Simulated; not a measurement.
## Screening in Te (P3_121)

How strongly does Te (P3_121) screen? Routes: perturbation theory and the RPA step of G0W0.

Program: an electronic-structure code. Level of theory: linear response on PBE, plane waves, PAW. Results are calculated unless marked as measured.

## (1) Set-up

It takes space group P3_121 (No. 152, trigonal). The conventional cell has a = 4.457 Å, b = 4.457 Å, c = 5.929 Å, α = 90.00°, β = 90.00°, γ = 120.00°. Nearest to Te lie 2 Te at 2.84 Å.

Structure file:

```cif
data_structure
_symmetry_space_group_name_H-M 'P3_121'
_symmetry_Int_Tables_number 152
_cell_length_a 4.4572
_cell_length_b 4.4572
_cell_length_c 5.9290
_cell_angle_alpha 90.000
_cell_angle_beta 90.000
_cell_angle_gamma 120.000
_cell_volume 102.01
loop_
_atom_site_label
_atom_site_type_symbol
_atom_site_symmetry_multiplicity
_atom_site_Wyckoff_symbol
_atom_site_fract_x
_atom_site_fract_y
_atom_site_fract_z
_atom_site_occupancy
Te1 Te 3 a 0.26330 0.00000 0.33333 1
```

The cell and positions come from the Crystallography Open Database and are kept as given unless a step says otherwise. Spin-orbit coupling is left out unless a step names it.

## (2) Response to a homogeneous field

The response to a uniform field gives ε∞, a yardstick for the screening that GW builds on its mesh.

This step: dielectric response by perturbation theory, PBE, plane waves, PAW; PAW set soft_1.

input.yaml reads:

```yaml
crystal:
  lattice:
    - [4.4572, 0.0, 0.0]
    - [-2.2286, 3.8600484297, 0.0]
    - [0.0, 0.0, 5.929]
  atoms:
    - { symbol: Te, position: [0.2633, 0.0, 0.3333333333] }
    - { symbol: Te, position: [0.0, 0.2633, 0.6666666667] }
    - { symbol: Te, position: [0.7367, 0.7367, 0.0] }
kpoints:
  mp_grid: { grid: [6, 6, 4] }
hamiltonian:
  xc: pbe
  pseudopotentials: { kind: paw, paw: { folder: soft_1 } }
scf:
  occupations: { method: fixed }
dielectric: {}
```

The run is started by

```bash
$ dft run input.yaml --threads 3 --pin off --max-ram 92160MiB --backend cuda --events-out ev --progress --plain --runs-dir out --devices 1 --max-vram 13GiB
```

Numbers of over 12 decimals in the logs are rounded to 6 here.

The log of the run:

```text
GPUs: using 1 of 1 available (devices: 1).
Engine: dft, x86_64-unknown-linux-gnu
Pseudopotentials: kind: paw
Pseudopotential: Te, paw, valence charge 16, recommended cutoff 420 eV (normal), soft_1/Te.paw
Functional definition: PBE
  parameter kappa = 0.804
  parameter beta = 0.066725
  exchange = pbe_x(kappa = kappa, mu = beta*pi^2/3)
  correlation = pbe_c(beta = beta)
device memory: the entry about to start is reckoned to put 3.0 GiB on a device that reports 43.3 GiB free (of which the cap on the GPU budget leaves the run 13.0 GiB)
GPU FFT provider: cuFFT
GPU libraries: cuBLAS 13.8.2, cuFFT 12.4.0, cuSOLVER 12.3.4
Crystal: 3 atoms, lattice volume = 102.008 Å³
Basis set: ecut = 420 eV, 2017 PW (Γ), exchange–correlation on 60×60×96 points (8 copies of the dense FFT grid, shifted against one another)
Bands: 29, of which v1, the nominal top of the filled ones, is band 24 counted from 1 (23 counted from 0)
Symmetry: 6 space group operations
k-points: 76 of 144 (irreducible under 1 space group operation, time reversal used)
Non-local potential: Te, projectors of the file, l = 0: 2, l = 1: 2, l = 2: 2, l = 3: 1
PAW form: soft (Blöchl's): semilocal exchange-correlation on the pseudo side does not see the compensation charge
PAW one-centre angular grid: Te, 590 points (default); XC on 64 Gauss nodes
Initial density: superposition of atomic densities (chi_scale 0.1, normalization cell)
Initial wavefunctions: pseudopotential atomic-orbital guess
GPU buffer pool allocated for 43200 grid points (all kernels)
GPU transforms: local potential and band sums: pruned to the plane-wave sphere, on 30×30×40
Functional: x = pbe(κ = 0.804, μ = 0.219515), c = pbe(β = 0.066725)
SCF iter   1: F=—  HF=-20940.144636 eV  |F-HF|=—  |Δ(HF+E_count)|=         —  Δρ=1.60e-2  dr2=1.91e-1  ethr=3.10e-3  ⟨swp⟩=4.8  Hψ=8443  notcnv=0  defer=213
preconditioner: auto → Resta (q_TF=auto, 2.406 Å⁻¹)  ε∞=4.2  [insulator: Δε(μ)=0.240 eV  Ē_g=8.694 eV  n_scr=22 (ndim 8)  ℏωp=15.6 eV  f_vac=0.011  ε∞_Penn≈4.2]
SCF iter   2: F=—  HF=-20940.130507 eV  |F-HF|=—  |Δ(HF+E_count)|=   1.41e-2  Δρ=9.33e-3  dr2=6.40e-2  ethr=3.98e-4  ⟨swp⟩=2.0  Hψ=2966  notcnv=0  defer=226
SCF iter   3: F=—  HF=-20940.128502 eV  |F-HF|=—  |Δ(HF+E_count)|=   2.00e-3  Δρ=8.80e-4  dr2=6.94e-4  ethr=1.33e-4  ⟨swp⟩=3.0  Hψ=3166  notcnv=0  defer=226
SCF iter   4: F=—  HF=-20940.128948 eV  |F-HF|=—  |Δ(HF+E_count)|=   4.46e-4  Δρ=3.06e-4  dr2=8.88e-5  ethr=1.45e-6  ⟨swp⟩=2.0  Hψ=4106  notcnv=0  defer=226
SCF iter   5: F=—  HF=-20940.128895 eV  |F-HF|=—  |Δ(HF+E_count)|=   5.30e-5  Δρ=1.03e-4  dr2=1.54e-5  ethr=1.85e-7  ⟨swp⟩=3.0  Hψ=3952  notcnv=0  defer=226
SCF iter   6: F=—  HF=-20940.128914 eV  |F-HF|=—  |Δ(HF+E_count)|=   1.90e-5  Δρ=2.72e-5  dr2=1.00e-6  ethr=3.21e-8  ⟨swp⟩=2.0  Hψ=2812  notcnv=0  defer=212
SCF iter   7: F=—  HF=-20940.129063 eV  |F-HF|=—  |Δ(HF+E_count)|=   1.49e-4  Δρ=4.60e-6  dr2=2.28e-8  ethr=2.09e-9  ⟨swp⟩=2.0  Hψ=2908  notcnv=0  defer=182
SCF iter   8: F=—  HF=-20940.129063 eV  |F-HF|=—  |Δ(HF+E_count)|=   6.13e-8  Δρ=1.38e-6  dr2=1.49e-9  ethr=4.75e-11  ⟨swp⟩=3.0  Hψ=3970  notcnv=0  defer=182
SCF iter   9: F=—  HF=-20940.129063 eV  |F-HF|=—  |Δ(HF+E_count)|=   1.96e-9  Δρ=4.65e-7  dr2=1.55e-10  ethr=3.10e-12  ⟨swp⟩=2.0  Hψ=3952  notcnv=0  defer=182
SCF iter  10: F=-20940.129063 eV  HF=-20940.129063 eV  |F-HF|=3.64e-12  |Δ(HF+E_count)|=    0.00e0  Δρ=1.26e-7  dr2=1.06e-11  ethr=1.00e-12  ⟨swp⟩=13.2  Hψ=11406  notcnv=0
SCF 1 converged in 10 iterations: F = -20940.129063 eV  dr2 = 1.06e-11
  greatest PAW one-centre occupation: 0.998 electrons in one spin orbital (limit 2), on the Te atom at site 2 (counted from 0), in its partial waves of l = 2
the response reads at least the filled bands of the reference SCF and the lowest empty band at each k-point, and that SCF's band table does not vouch for those bands. The notice of the band table in this run's record says why
device memory: the entry about to start is reckoned to put 0.4 GiB on a device that reports 43.2 GiB free (of which the cap on the GPU budget leaves the run 12.9 GiB)
NSCF: frozen V_eff on 1 k-points
device memory: the entry about to start is reckoned to put 0.4 GiB on a device that reports 43.2 GiB free (of which the cap on the GPU budget leaves the run 12.9 GiB)
NSCF: frozen V_eff on 1 k-points
device memory: the entry about to start is reckoned to put 0.4 GiB on a device that reports 43.2 GiB free (of which the cap on the GPU budget leaves the run 12.9 GiB)
NSCF: frozen V_eff on 1 k-points
device memory: the entry about to start is reckoned to put 0.4 GiB on a device that reports 43.2 GiB free (of which the cap on the GPU budget leaves the run 12.9 GiB)
NSCF: frozen V_eff on 1 k-points
device memory: the entry about to start is reckoned to put 0.4 GiB on a device that reports 43.2 GiB free (of which the cap on the GPU budget leaves the run 12.9 GiB)
NSCF: frozen V_eff on 1 k-points
device memory: the entry about to start is reckoned to put 0.4 GiB on a device that reports 43.2 GiB free (of which the cap on the GPU budget leaves the run 12.9 GiB)
NSCF: frozen V_eff on 1 k-points
device memory: the entry about to start is reckoned to put 0.4 GiB on a device that reports 43.2 GiB free (of which the cap on the GPU budget leaves the run 12.9 GiB)
NSCF: frozen V_eff on 1 k-points
device memory: the entry about to start is reckoned to put 0.4 GiB on a device that reports 43.5 GiB free (of which the cap on the GPU budget leaves the run 12.9 GiB)
NSCF: frozen V_eff on 1 k-points
device memory: the entry about to start is reckoned to put 0.4 GiB on a device that reports 43.5 GiB free (of which the cap on the GPU budget leaves the run 12.9 GiB)
NSCF: frozen V_eff on 1 k-points
device memory: the entry about to start is reckoned to put 0.4 GiB on a device that reports 43.5 GiB free (of which the cap on the GPU budget leaves the run 12.9 GiB)
NSCF: frozen V_eff on 1 k-points
device memory: the entry about to start is reckoned to put 0.4 GiB on a device that reports 43.5 GiB free (of which the cap on the GPU budget leaves the run 12.9 GiB)
NSCF: frozen V_eff on 1 k-points
device memory: the entry about to start is reckoned to put 0.4 GiB on a device that reports 43.5 GiB free (of which the cap on the GPU budget leaves the run 12.9 GiB)
NSCF: frozen V_eff on 1 k-points
device memory: the entry about to start is reckoned to put 0.4 GiB on a device that reports 43.5 GiB free (of which the cap on the GPU budget leaves the run 12.9 GiB)
NSCF: frozen V_eff on 1 k-points
device memory: the entry about to start is reckoned to put 0.4 GiB on a device that reports 43.5 GiB free (of which the cap on the GPU budget leaves the run 12.9 GiB)
NSCF: frozen V_eff on 1 k-points
device memory: the entry about to start is reckoned to put 0.1 GiB (of the 0.1 GiB reckoned in all, the device holds 0.1 GiB already) on a device that reports 43.5 GiB free (of which the cap on the GPU budget leaves the run 12.9 GiB)
device memory: the entry about to start is reckoned to put 1.4 GiB (of the 1.5 GiB reckoned in all, the device holds 0.1 GiB already) on a device that reports 43.5 GiB free (of which the cap on the GPU budget leaves the run 12.9 GiB)
DFPT response loops at Γ: preconditioner auto → Resta (q_TF=auto, 2.406 Å⁻¹)  ε∞=18.1 (no band partly filled); β = 1.00, the filter's whole step (`scf.mixing.beta` (0.50) is not read by the response loops at its default; to damp them type it under 1.00, their step now; it binds the ground state too); Broyden in place of MSR1
── the response to a field inside a basis, on 16×16×8 k-points: an SCF that follows is theirs, and a resumed run solves both again ──
device memory: the entry about to start is reckoned to put 1.3 GiB on a device that reports 55.5 GiB free (of which the cap on the GPU budget leaves the run 12.9 GiB)
GPU FFT provider: cuFFT
GPU libraries: cuBLAS 13.8.2, cuFFT 12.4.0, cuSOLVER 12.3.4
Bands: 25, of which v1, the nominal top of the filled ones, is band 24 counted from 1 (23 counted from 0)
k-points: 544
Initial density: handed on by an earlier stage of this run
Initial wavefunctions: pseudopotential atomic-orbital guess (no wavefunctions were taken with the density)
GPU buffer pool allocated for 43200 grid points (all kernels)
GPU transforms: band sums: pruned to the plane-wave sphere, on 30×30×40
Eigensolver: Dense (544 Hₖ)
SCF iter   1: F=—  HF=-20940.113905 eV  |F-HF|=—  |Δ(HF+E_count)|=         —  Δρ=1.82e-4  dr2=2.57e-5  ethr=1.00e-1
preconditioner: auto → Resta (q_TF=auto, 2.406 Å⁻¹)  ε∞=6.3  [insulator: Δε(μ)=0.171 eV  Ē_g=6.747 eV  n_scr=22 (ndim 8)  ℏωp=15.6 eV  f_vac=0.025  ε∞_Penn≈6.3]
SCF iter   2: F=—  HF=-20940.113906 eV  |F-HF|=—  |Δ(HF+E_count)|=   6.82e-7  Δρ=9.47e-5  dr2=7.09e-6  ethr=5.35e-8
SCF iter   3: F=—  HF=-20940.113907 eV  |F-HF|=—  |Δ(HF+E_count)|=   1.09e-6  Δρ=1.85e-5  dr2=4.47e-7  ethr=1.48e-8
SCF iter   4: F=-20940.113907 eV  HF=-20940.113907 eV  |F-HF|=1.89e-8  |Δ(HF+E_count)|=   1.19e-7  Δρ=3.56e-6  dr2=1.98e-8  ethr=9.32e-10
SCF 1 converged in 4 iterations: F = -20940.113907 eV  dr2 = 1.98e-8
device memory: the entry about to start is reckoned to put 0.1 GiB (of the 1.1 GiB reckoned in all, the device holds 1.1 GiB already) on a device that reports 44.9 GiB free (of which the cap on the GPU budget leaves the run 12.2 GiB)
device memory: the entry about to start is reckoned to put 5.7 GiB on a device that reports 62.8 GiB free (of which the cap on the GPU budget leaves the run 12.8 GiB)
DFPT response loops at Γ: preconditioner auto → Resta (q_TF=auto, 2.406 Å⁻¹)  ε∞=18.7 (no band partly filled); β = 1.00, the filter's whole step (`scf.mixing.beta` (0.50) is not read by the response loops at its default; to damp them type it under 1.00, their step now; it binds the ground state too); Broyden in place of MSR1
SCF converged after 10 iterations
Free energy (F): -20940.129063 eV
Harris-Foulkes:  -20940.129063 eV  (|F-HF|=3.64e-12)
Internal energy: -20940.129063 eV  (E = F + TS)
E sigma→0 (E₀):  -20940.129063 eV
Fermi energy:    8.708560 eV
--- Per-component energies (eV) ---
  E_band       = -799.956194
  E_kinetic    = 515.318914
  E_local      = -4948.566004  (includes V_loc(G=0)·N_el)
  E_nonlocal   = 194.339167
  E_hartree    = 2461.288260
  E_xc         = -367.796848
  E_vxc        = -305.961389  (∫ρ·V_xc dr)
  E_paw        = -14007.812990  (= ΣΔE_a)
  E_vpaw       = -1177.663597  (= ΣTr[D̂ρ^β])
  E_aug_tail   = 0.000270  (compensation charges beyond the density's cutoff)
  E_ewald      = -4786.899832
  E_smearing   = -0.000000  (= −TS)
  E_closure    = 0.000000  (closes the sum)
  Σ components = -20940.129063   (vs F -20940.129063, Δ=0.00e0)
--- Band table (eV; the first three rows and the last of 76) ---
  k-point 0: bands = [... 20 lower, 5.9212, 7.0688, 7.0688, 7.9717, 9.7612, 9.7612, 10.3874, 13.6997, ... 1 higher]
  k-point 1: bands = [... 20 lower, 6.2088, 7.2364, 7.2505, 7.9092, 9.4598, 9.4819, 9.8884, 13.1592, ... 1 higher]
  k-point 2: bands = [... 20 lower, 6.0575, 7.3823, 7.6657, 7.6657, 9.2640, 9.3230, 9.3230, 12.7729, ... 1 higher]
  k-point 75: bands = [... 20 lower, 5.0636, 6.3310, 6.6699, 8.4984, 9.5030, 10.6658, 11.2966, 13.2977, ... 1 higher]
--- Dielectric response (ions clamped): 3 representative field directions + reference, inside a basis on a mesh of 2048 k-points (Σ response iterations 18) ---
  ε∞ (high-frequency dielectric tensor):
       33.362132     0.000000     0.000000
        0.000000    33.362132     0.000000
        0.000000     0.000000    52.413951
  Born effective charges Z* (e; rows j = field, columns β = displacement):
    site 0:
         2.29962    0.00000    0.00000
         0.00000   -2.29962    2.00962
         0.00000    2.48750    0.00000
    site 1:
        -1.14981   -1.99153   -1.74038
        -1.99153    1.14981   -1.00481
        -2.15424   -1.24375    0.00000
    site 2:
        -1.14981    1.99153    1.74038
         1.99153    1.14981   -1.00481
         2.15424   -1.24375    0.00000
  Z* charge neutrality: 3.140e-2 e pre-enforcement
  solved inside a basis spanned on kpoints, on 16×16×8 k-points transformed towards the longest dipole: ε∞ is read to err by 2.8e-1, Z* by 9.4e-2 e (field_mesh: kpoints solves on kpoints); Z* is corrected for what the basis lacks
```

Elapsed: 2 min, on 1 × NVIDIA H100 80GB HBM3 (shared by 6 runs) with 3 threads of AMD EPYC 7R13 (Zen 3), shared host; peak memory 7 GiB; 3.8 min of CPU time.

The column dr2 measures how far the density is from self-consistency, as an energy; F and HF (Harris–Foulkes) agree once it is small.

Numbers from this step:

```yaml
stated_error_of_eps_infinity: 0.28
```

One over ε∞ averages 0.03, well under the quarter of exact exchange in PBE0, which by this rule of thumb may open the gap too far.

High-frequency dielectric tensor:

```
33.36  0.00  0.00
 0.00 33.36  0.00
 0.00  0.00 52.41
```

Born effective charge (e), principal values of the symmetric part by kind of site:

```
atom  atoms with these values    low  middle  high  mean
 Te1                        3  -3.68    1.38  2.30  0.00
```

In full for Te1:

```
 2.30  0.00  0.00
 0.00 -2.30  2.01
 0.00  2.49  0.00
```

## (3) RPA screening from the G0W0 run

Now the one-shot GW correction: screening in the RPA, then the self-energy of the levels asked for. This step takes PAW set soft_1 files.

This step: G0W0 on PBE, plane waves, PAW; PAW set soft_1.

Edit input.yaml of step 2 so:

```diff
@@ -16,2 +16,7 @@
   occupations: { method: fixed }
-dielectric: {}
+gw:
+  n_empty_bands: 655
+  ecut_chi: 200.0
+  qp_bands: [v2, c2]
+  qp_kpoints: band_edges
+  screening: { model: contour_deformation }
```

The log of the run:

```text
GPUs: using 1 of 1 available (devices: 1).
[...]
GPU FFT provider: cuFFT
GPU libraries: cuBLAS 13.8.2, cuFFT 12.4.0, cuSOLVER 12.3.4
Crystal: 3 atoms, lattice volume = 102.008 Å³
Basis set: ecut = 420 eV, 2017 PW (Γ)
Bands: 29, of which v1, the nominal top of the filled ones, is band 24 counted from 1 (23 counted from 0)
Symmetry: 6 space group operations
[...]
k-points: 24 of 144 (time reversal used)
[...]
20    26     10.9714   -10.5066    -4.1217   -14.4255  0.6775    10.7721    10.7685  root
    23    23      8.7085   -15.3209     0.2680   -14.5395  0.7167     8.2605     8.1950  root ?
    23    24      8.7085   -15.3209     0.2680   -14.5395  0.7167     8.2605     8.1950  root ?
    23    25      8.8916   -10.9434    -3.1533   -13.9051  0.7222     8.7028     8.7000  root
    23    26     10.1695   -10.4425    -3.6123   -13.8823  0.7057     9.9997     9.9970  root
[key lines of the parts left out:]
SCF converged after 7 iterations
Free energy (F): -20940.129062 eV
Fermi energy:    8.708514 eV
```

Elapsed: 3.6 min, on 1 × NVIDIA H100 80GB HBM3 (shared by 6 runs) with 3 threads; peak memory 3.5 GiB.

This step gave:

```
bands summed                                 : 679
RPA ε∞ on this mesh (eigenvalues)            : 48.51, 333.7, 333.7
plane waves in the screening matrix          : 673
G0W0 gap on the mesh                         : 0.5050 eV
k of the valence top                         : 0.3333, 0.3333, -0.5
k of the conduction bottom                   : 0.3333, 0.3333, -0.5
starting gap on the mesh                     : 0.1831 eV
least direct G0W0 gap on the computed points : 0.5050 eV
```

The gap on the mesh goes from 0.18 eV to 0.50 eV, a correction of +0.32 eV. The program marks an edge row as in doubt. Between the two edge states, bare exchange in place of the xc potential would open the gap by 3.74 eV, and correlation takes back 3.42 eV.

Mean over the mesh in bins of 0.25 1/Å. Static inverse dielectric function, diagonal against length of q+G:

```csv
length of q+G (Å⁻¹),"static inverse dielectric function, diagonal"
0.27,0.0632
0.52,0.134
0.78,0.215
1.02,0.302
1.26,0.390
1.50,0.471
1.75,0.551
2.01,0.621
2.25,0.677
2.50,0.725
2.75,0.767
3.00,0.803
3.25,0.835
3.50,0.865
3.75,0.891
4.00,0.912
4.25,0.929
4.50,0.942
4.75,0.952
5.00,0.960
5.25,0.966
5.50,0.972
5.75,0.976
6.00,0.980
6.25,0.983
6.50,0.986
6.75,0.989
7.00,0.991
7.19,0.992
```

## (4) The values together

Times are wall times on 1 × NVIDIA H100 80GB HBM3 (shared by 6 runs) with 3 threads of AMD EPYC 7R13 (Zen 3), shared host, good to a factor of about two.

```csv
method,mesh,"ε∞, low",middle,high,mean,time
perturbation theory (local fields and xc kernel),6×6×4 (response on 2048 points),33.36,33.36,52.41,39.71,2 min
"RPA with local fields, on the GW mesh",6×6×4,48.51,333.69,333.69,238.63,3.6 min
```

## (5) What came out

* perturbation theory (local fields and xc kernel): 33.36, 33.36, 52.41
* RPA with local fields, on the GW mesh: 48.51, 333.69, 333.69

In words: Largest principal value of the Born effective charge (asymmetry η): Te1 -3.68 (0.25), in e. The RPA values on the 6×6×4 mesh average 6.01 times those of perturbation theory (means 238.63 and 39.71, which can hide unlike anisotropies). Without the xc kernel RPA should lie a little lower; it lies higher here. Perturbation theory sums its response on a denser mesh of its own, so the coarser sum of the GW run is the likely cause. Ions are clamped, so the lattice part of the static constant is not in these numbers.

[Paths, hosts, dates, memory and timing lines, banners, echoed tables and standing remarks are left out of the program output.]

[Logs are printed without paths, hosts, clocks, repeated set-up lines and the standing remarks that a program may print on its own settings, such as how far it seeks lower states.]

[Runs of the session that timed out or met a known fault of the program may be left out.]

[Cells called generated may have been cut or substituted from an entry of the Crystallography Open Database or the Materials Project.]

[Hosts, paths, dates, database ids (printed as entryN), source tags and the programs' standing remarks are cut or masked in the printed files.]
